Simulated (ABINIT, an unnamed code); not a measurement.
# Nb (Im-3m): electron-phonon coupling, part 5 of 7

Wanted: the coupling constant λ of Nb (Im-3m) at ambient pressure.

ABINIT 10.8.3; DFT PBE, scalar-relativistic, plane waves, PseudoDojo norm-conserving pseudopotentials.

So far, electron-phonon coupling constant: step 10 (electron-phonon sums) 1.03. Also logarithmic mean frequency weighted by the coupling (K): step 10 178. The relaxed cell has a = 3.311 Å (conventional setting).

The database entry behind the starting cell differs from later determinations by our own check (about 0.8 % long, hydrogen-cycled sample), so it need not match the best structure at ambient conditions.

### 11. Electron-phonon sums

The same sum with Gaussians of 0.14 eV shows how far λ hangs on the way of summing.

The input, eph.abi:

```
# electron-phonon driver
optdriver 7
eph_task 1
getwfk_filepath "nscfo_WFK"
getddb_filepath "all_DDB"
getdvdb_filepath "all_DVDB"
ddb_ngqpt 6 6 6
eph_intmeth 1
eph_fsmear 0.005
eph_fsewin 0.15
symdynmat 0
dipdip 0
dipquad 0
quadquad 0
ph_ngqpt 18 18 18
ph_nqshift 1
ph_qshift 0.0 0.0 0.0
ph_intmeth 1
ph_smear 3.0 meV
ph_ndivsm 8
ph_nqpath 6
ph_qpath 
    0.0 0.0 0.0
    0.5 -0.5 0.5
    0.0 0.0 0.5
    0.0 0.0 0.0
    0.25 0.25 0.25
    0.5 -0.5 0.5
prtphdos 0

# basis, mesh and filling
ecut 37.0
ngkpt 24 24 24
nshiftk 1
shiftk 0.0 0.0 0.0
istwfk *1
occopt 7
tsmear 0.01
nband 12
nstep 100
diemac 1000000.0
prtebands 0
prtgsr 0

# cell and atoms
acell 5.418348829 5.418348829 5.418348829
rprim 
    -0.5773502692 0.5773502692 0.5773502692
    0.5773502692 -0.5773502692 0.5773502692
    0.5773502692 0.5773502692 -0.5773502692
ntypat 1
znucl 41
natom 1
typat 1
xred 
    0.0 0.0 0.0
pp_dirpath "./pseudo"
pseudos "Nb.upf"
```

Command:

```sh
$ OMP_NUM_THREADS=1 mpirun -n 16 abinit eph.abi > eph.log
```

eph.abo, the main output file:

```text
[banners, grids, parts of the stress and lines that vanish by symmetry left out]
- input  file    -> eph.abi
- output file    -> eph.abo
- root for input  files -> ephi
- root for output files -> epho

 Symmetries : space group Im -3 m (#229); Bravais cI (body-center cubic)
================================================================================
 Values of the parameters that define the memory need of the present run
     intxc =       0    ionmov =       0      iscf =       7    lmnmax =       6
     lnmax =       6     mgfft =      30  mpssoang =       3    mqgrid =    3001
     natom =       1  nloc_mem =       1    nspden =       1   nspinor =       1
    nsppol =       1      nsym =      48    n1xccc =    2501    ntypat =       1
    occopt =       7   xclevel =       2
-    mband =          12        mffmem =           1         mkmem =          26
       mpw =        1337          nfft =       27000          nkpt =         413
================================================================================
================================================================================

--------------------------------------------------------------------------------
------------- Echo of variables that govern the present computation ------------
--------------------------------------------------------------------------------
-
- outvars: echo of selected default values
-   iomode0 =  0 , fftalg0 =312 , wfoptalg0 =  0
-
- outvars: echo of global parameters not present in the input file
-  max_nthreads =    1
-
 -outvars: echo values of preprocessed input variables --------
            acell      5.4183488290E+00  5.4183488290E+00  5.4183488290E+00 Bohr
              amu      9.29063800E+01
        ddb_ngqpt        6    6    6
           dipdip           0
          dipquad           0
             ecut      3.70000000E+01 Hartree
       eph_fsewin      1.50000000E-01 Hartree
       eph_fsmear      5.00000000E-03 Hartree
      eph_intmeth           1
-          fftalg         312
           istwfk        1    0    0    0    0    0    0    0    0    0
                         0    0    1    0    0    0    0    0    0    0
                         0    0    0    0    0    0    0    0    0    0
                         0    0    0    0    0    0    0    0    0    0
                         0    0    0    0    0    0    0    0    0    0
                       outvar_i_n : Printing only first  50 k-points.
              ixc     -101130
              kpt      0.00000000E+00  0.00000000E+00  0.00000000E+00
                       4.16666667E-02  0.00000000E+00  0.00000000E+00
                       8.33333333E-02  0.00000000E+00  0.00000000E+00
                       1.25000000E-01  0.00000000E+00  0.00000000E+00
                       [...]
                       outvar_i_n : Printing only first  50 k-points.
         kptrlatt       24    0    0      0   24    0      0    0   24
          kptrlen      1.30040372E+02
P           mkmem          26
            natom           1
            nband          12
            ngfft          30      30      30
             nkpt         413
            nstep         100
             nsym          48
           ntypat           1
              occ      2.000000  2.000000  2.000000  2.000000  2.000000  2.000000
                       1.000000  0.000000  0.000000  0.000000  0.000000  0.000000
                       2.000000  2.000000  2.000000  2.000000  2.000000  2.000000
                       1.000000  0.000000  0.000000  0.000000  0.000000  0.000000
                       [...]
                       prtocc : prtvol=0, do not print more k-points.
           occopt           7
        optdriver           7
       ph_intmeth        1
        ph_ndivsm           8
         ph_ngqpt       18   18   18
        ph_nqpath           6
         ph_smear      1.10247967E-04 Hartree
        prtebands           0
           prtgsr           0
         prtphdos           0
         quadquad           0
            rprim     -5.7735026920E-01  5.7735026920E-01  5.7735026920E-01
                       5.7735026920E-01 -5.7735026920E-01  5.7735026920E-01
                       5.7735026920E-01  5.7735026920E-01 -5.7735026920E-01
          spgroup         229
        symdynmat        0
           symrel      1  0  0   0  1  0   0  0  1      -1  0  0   0 -1  0   0  0 -1
                      -1 -1 -1   0  0  1   0  1  0       1  1  1   0  0 -1   0 -1  0
                       0  1  0   1  0  0  -1 -1 -1       0 -1  0  -1  0  0   1  1  1
                       0  0  1  -1 -1 -1   1  0  0       0  0 -1   1  1  1  -1  0  0
                       [...]
            typat      1
              wtk        0.00007    0.00087    0.00087    0.00087    0.00087    0.00087
                         0.00087    0.00087    0.00087    0.00087    0.00087    0.00087
                         0.00043    0.00174    0.00347    0.00347    0.00347    0.00347
                         0.00347    0.00347    0.00347    0.00347    0.00347    0.00347
                       [...]
                       outvars : Printing only first  50 k-points.
            znucl       41.00000

================================================================================

 chkinp: Checking input parameters for consistency.

================================================================================
== DATASET  1 ==================================================================
-   mpi_nproc: 16, omp_nthreads: 1 (-1 if OMP is not activated)

--- !DatasetInfo
iteration_state: {dtset: 1, }
dimensions: {natom: 1, nkpt: 413, mband: 12, nsppol: 1, nspinor: 1, nspden: 1, mpw: 1337, }
cutoff_energies: {ecut:  37.0, pawecutdg:  -1.0, }
electrons: {nelect:   1.30000000E+01, charge:   0.00000000E+00, occopt:   7.00000000E+00, tsmear:   1.00000000E-02, }
meta: {optdriver: 7, eph_task: 1, }
...

 mkfilename: getwfk from: nscfo_WFK

 mkfilename: getddb from: all_DDB

 mkfilename: getdvdb from: all_DVDB

- Reading GS states from WFK file: nscfo_WFK
- Reading DDB from file: all_DDB
- Reading DVDB from file: all_DVDB

  ==== Info on the Cryst% object ====
 Real(R)+Recip(G) space primitive vectors, cartesian coordinates (Bohr,Bohr^-1):
 R(1)= -3.1282852  3.1282852  3.1282852  G(1)=  0.0000000  0.1598320  0.1598320
 R(2)=  3.1282852 -3.1282852  3.1282852  G(2)=  0.1598320  0.0000000  0.1598320
 R(3)=  3.1282852  3.1282852 -3.1282852  G(3)=  0.1598320  0.1598320  0.0000000
 Unit cell volume ucvol=  1.2245570E+02 bohr^3
 Angles (23,13,12)=  1.09471221E+02  1.09471221E+02  1.09471221E+02 degrees
 Time-reversal symmetry is present
 Reduced atomic positions [iatom, xred, symbol]:
    1)    0.0000000  0.0000000  0.0000000  Nb

 DDB file with 16 blocks has been read.
- Cannot find dielectric tensor and Born effective charges in DDB file: all_DDB
 Values initialized with zeros.
- Cannot find quadrupole tensor in DDB file: all_DDB
 Values initialized with zeros.
       Homogeneous q point set in the B.Z.
 Grid q points  :      216
 greater than 80, so only write 20 of them
  1)   0.00000000E+00  0.00000000E+00  0.00000000E+00
  2)   1.66666667E-01  0.00000000E+00  0.00000000E+00
  3)   3.33333333E-01  0.00000000E+00  0.00000000E+00
  4)   5.00000000E-01  0.00000000E+00  0.00000000E+00
  5)  -3.33333333E-01  0.00000000E+00  0.00000000E+00
  6)  -1.66666667E-01  0.00000000E+00  0.00000000E+00
  7)   0.00000000E+00  1.66666667E-01  0.00000000E+00
  8)   1.66666667E-01  1.66666667E-01  0.00000000E+00
  9)   3.33333333E-01  1.66666667E-01  0.00000000E+00
 10)   5.00000000E-01  1.66666667E-01  0.00000000E+00
 11)  -3.33333333E-01  1.66666667E-01  0.00000000E+00
 12)  -1.66666667E-01  1.66666667E-01  0.00000000E+00
 13)   0.00000000E+00  3.33333333E-01  0.00000000E+00
 14)   1.66666667E-01  3.33333333E-01  0.00000000E+00
 15)   3.33333333E-01  3.33333333E-01  0.00000000E+00
 16)   5.00000000E-01  3.33333333E-01  0.00000000E+00
 17)  -3.33333333E-01  3.33333333E-01  0.00000000E+00
 18)  -1.66666667E-01  3.33333333E-01  0.00000000E+00
 19)   0.00000000E+00  5.00000000E-01  0.00000000E+00
 20)   1.66666667E-01  5.00000000E-01  0.00000000E+00

 The interatomic forces have been obtained

--- Pseudopotential description ------------------------------------------------
- pspini: atom type   1  psp file is ./pseudo/Nb.upf

   2.04165821E+02                                ecore*ucvol(ha*bohr**3)
--------------------------------------------------------------------------------

 Linear tetrahedron method.
 Mesh step:  10.0 (meV) with npts: 7973
 From emin: -44.0 to emax:  35.7 (eV)
 Number of k-points in the IBZ: 413
 Fermi level:   1.43302296E+01 (eV)
 Total electron DOS at Fermi level in states/eV:   1.58010647E+00
 Total number of electrons at eF:   13.0

- Writing electron DOS to file: epho_EDOS

 ==== Fermi surface info ====
 FS integration done with gaussian method and broadening:  0.1 (meV)
 Total number of k-points in the full mesh: 13824
 For spin: 1
    Number of BZ k-points close to the Fermi surface: 13824 [100.0 %]
    Maximum number of bands crossing the Fermi level: 6
    min band: 5
    Max band: 10

 q-point =    0.000000E+00    0.000000E+00    0.000000E+00
 Mode number    Frequency (Ha)  Linewidth (Ha)  Lambda(q,n)
    1        0.000000E+00    0.000000E+00    0.000000E+00
    2        0.000000E+00    0.000000E+00    0.000000E+00
    3        0.000000E+00    0.000000E+00    0.000000E+00

 q-point =    1.666667E-01    0.000000E+00    0.000000E+00
 Mode number    Frequency (Ha)  Linewidth (Ha)  Lambda(q,n)
    1        1.953780E-04    4.768723E-06    9.248343E-01
    2        2.852683E-04    4.662191E-06    4.241272E-01
    3        4.779212E-04    1.062783E-05    3.444648E-01

 q-point =    3.333333E-01    0.000000E+00    0.000000E+00
 Mode number    Frequency (Ha)  Linewidth (Ha)  Lambda(q,n)
    1        5.260398E-04    7.391965E-06    1.977588E-01
    2        5.552259E-04    7.151816E-06    1.717474E-01
    3        7.348970E-04    3.206916E-05    4.395899E-01

 q-point =    5.000000E-01    0.000000E+00    0.000000E+00
 Mode number    Frequency (Ha)  Linewidth (Ha)  Lambda(q,n)
    1        6.467411E-04    2.070784E-05    3.665111E-01
    2        7.851081E-04    2.177088E-05    2.614750E-01
    3        8.469276E-04    6.694283E-05    6.909149E-01

 q-point =    1.666667E-01    1.666667E-01    0.000000E+00
 Mode number    Frequency (Ha)  Linewidth (Ha)  Lambda(q,n)
    1        3.572081E-04    1.455304E-05    8.443535E-01
    2        4.647180E-04    8.701280E-06    2.982752E-01
[...]
q-point =    3.333333E-01    1.666667E-01    0.000000E+00
 Mode number    Frequency (Ha)  Linewidth (Ha)  Lambda(q,n)
[...]
q-point =    3.333333E-01    3.333333E-01    0.000000E+00
 Mode number    Frequency (Ha)  Linewidth (Ha)  Lambda(q,n)
[...]
q-point =    1.666667E-01    1.666667E-01    1.666667E-01
 Mode number    Frequency (Ha)  Linewidth (Ha)  Lambda(q,n)
[...]
q-point =    3.333333E-01    1.666667E-01    1.666667E-01
 Mode number    Frequency (Ha)  Linewidth (Ha)  Lambda(q,n)
[...]
q-point =   -1.666667E-01    1.666667E-01    1.666667E-01
 Mode number    Frequency (Ha)  Linewidth (Ha)  Lambda(q,n)
[...]
q-point =   -3.333333E-01    3.333333E-01    1.666667E-01
 Mode number    Frequency (Ha)  Linewidth (Ha)  Lambda(q,n)
[...]
q-point =    5.000000E-01    5.000000E-01    1.666667E-01
 Mode number    Frequency (Ha)  Linewidth (Ha)  Lambda(q,n)
[...]
q-point =   -3.333333E-01    5.000000E-01    1.666667E-01
 Mode number    Frequency (Ha)  Linewidth (Ha)  Lambda(q,n)
[...]
q-point =   -3.333333E-01    3.333333E-01    3.333333E-01
 Mode number    Frequency (Ha)  Linewidth (Ha)  Lambda(q,n)
[...]
3        8.477668E-04    3.269295E-05    3.367553E-01

 q-point =    5.000000E-01    5.000000E-01    3.333333E-01
 Mode number    Frequency (Ha)  Linewidth (Ha)  Lambda(q,n)
    1        8.005387E-04    2.580797E-05    2.981277E-01
    2        9.319740E-04    1.562251E-05    1.331547E-01
    3        9.417302E-04    2.602825E-05    2.172727E-01

 q-point =    5.000000E-01    5.000000E-01    5.000000E-01
 Mode number    Frequency (Ha)  Linewidth (Ha)  Lambda(q,n)
    1        9.981673E-04    1.124979E-05    8.358935E-02
    2        9.981673E-04    1.124979E-05    8.358935E-02
    3        9.981673E-04    1.124972E-05    8.358880E-02

 lambda=   1.0790

== END DATASET(S) ==============================================================
================================================================================

 -outvars: echo values of variables after computation
            acell      5.4183488290E+00  5.4183488290E+00  5.4183488290E+00 Bohr
           etotal      0.0000000000E+00
            fcart      0.0000000000E+00  0.0000000000E+00  0.0000000000E+00
           strten      0.0000000000E+00  0.0000000000E+00  0.0000000000E+00
================================================================================
```

Numbers from this step:

```yaml
electron_phonon_coupling_constant: 1.079
logarithmic_mean_frequency_weighted_by_the_coupling: 176.9 K
```

Couplings of single modes at the solved wavevectors; frequencies and widths converted from Hartree. Mode couplings, the first 40 of 45 rows:

```
        q (fractions)  mode  frequency (cm⁻¹)  lambda  linewidth (GHz)
           0.1667 0 0     1              42.9  0.9248            31.38
           0.1667 0 0     2              62.6  0.4241            30.68
           0.1667 0 0     3             104.9  0.3445            69.93
           0.3333 0 0     1             115.5  0.1978            48.64
           0.3333 0 0     2             121.9  0.1717            47.06
           0.3333 0 0     3             161.3  0.4396              211
              0.5 0 0     1             141.9  0.3665            136.2
              0.5 0 0     2             172.3  0.2615            143.2
              0.5 0 0     3             185.9  0.6909            440.5
      0.1667 0.1667 0     1              78.4  0.8444            95.75
      0.1667 0.1667 0     2               102  0.2983            57.25
      0.1667 0.1667 0     3             162.1  0.2671            129.4
      0.3333 0.1667 0     1               136  0.3699            126.3
      0.3333 0.1667 0     2             139.1   0.343            122.4
      0.3333 0.1667 0     3             193.4   0.222            153.2
      0.3333 0.3333 0     1             124.5  0.5723            163.8
      0.3333 0.3333 0     2             171.9  0.2819            153.7
      0.3333 0.3333 0     3             171.9  0.2819            153.7
 0.1667 0.1667 0.1667     1             123.5  0.3467            97.56
 0.1667 0.1667 0.1667     2             123.5  0.3467            97.56
 0.1667 0.1667 0.1667     3             192.7  0.1873            128.3
 0.3333 0.1667 0.1667     1             151.2  0.3205            135.2
 0.3333 0.1667 0.1667     2             159.8     0.3            141.4
 0.3333 0.1667 0.1667     3             177.9  0.2344            136.9
-0.1667 0.1667 0.1667     1              56.6   1.264            74.83
-0.1667 0.1667 0.1667     2              56.6   1.264            74.83
-0.1667 0.1667 0.1667     3             159.9  0.1746            82.38
-0.3333 0.3333 0.1667     1               123  0.5089            141.9
-0.3333 0.3333 0.1667     2             127.1  0.3512            104.7
-0.3333 0.3333 0.1667     3             188.1  0.2545            166.2
       0.5 0.5 0.1667     1             142.3  0.3354            125.3
       0.5 0.5 0.1667     2             180.2  0.1354            81.18
       0.5 0.5 0.1667     3             188.4  0.4579            299.8
   -0.3333 0.5 0.1667     1             145.7  0.4085            159.9
   -0.3333 0.5 0.1667     2             166.3  0.2713            138.5
   -0.3333 0.5 0.1667     3             194.5  0.2608              182
-0.3333 0.3333 0.3333     1             173.3  0.2734            151.5
-0.3333 0.3333 0.3333     2             173.3  0.2734            151.5
-0.3333 0.3333 0.3333     3             186.1  0.3368            215.1
       0.5 0.5 0.3333     1             175.7  0.2981            169.8
```

ω_log is not in the output file: it is worked out here from the mode couplings with the weights of the stars. The run also writes an interpolated α²F; it is smeared by 3 meV, which distorts soft spectra, and is not used here.

λ sums to 1.1 on the q mesh, where the acoustic modes at Γ count as zero, against 1.0 by tetrahedra; the strongest single coupling, 1.3, is that of mode 1 at q = (-0.1667 0.1667 0.1667).

[end of part 5 of 7]

[Host names and launcher messages were left out of these logs when they were recorded.]

[Logs are printed without paths, hosts, clocks, repeated set-up lines and the standing remarks that a program may print on its own settings, such as how far it seeks lower states.]

[Hosts, paths, dates, database ids (printed as entryN), source tags and the programs' standing remarks are cut or masked in the printed files.]
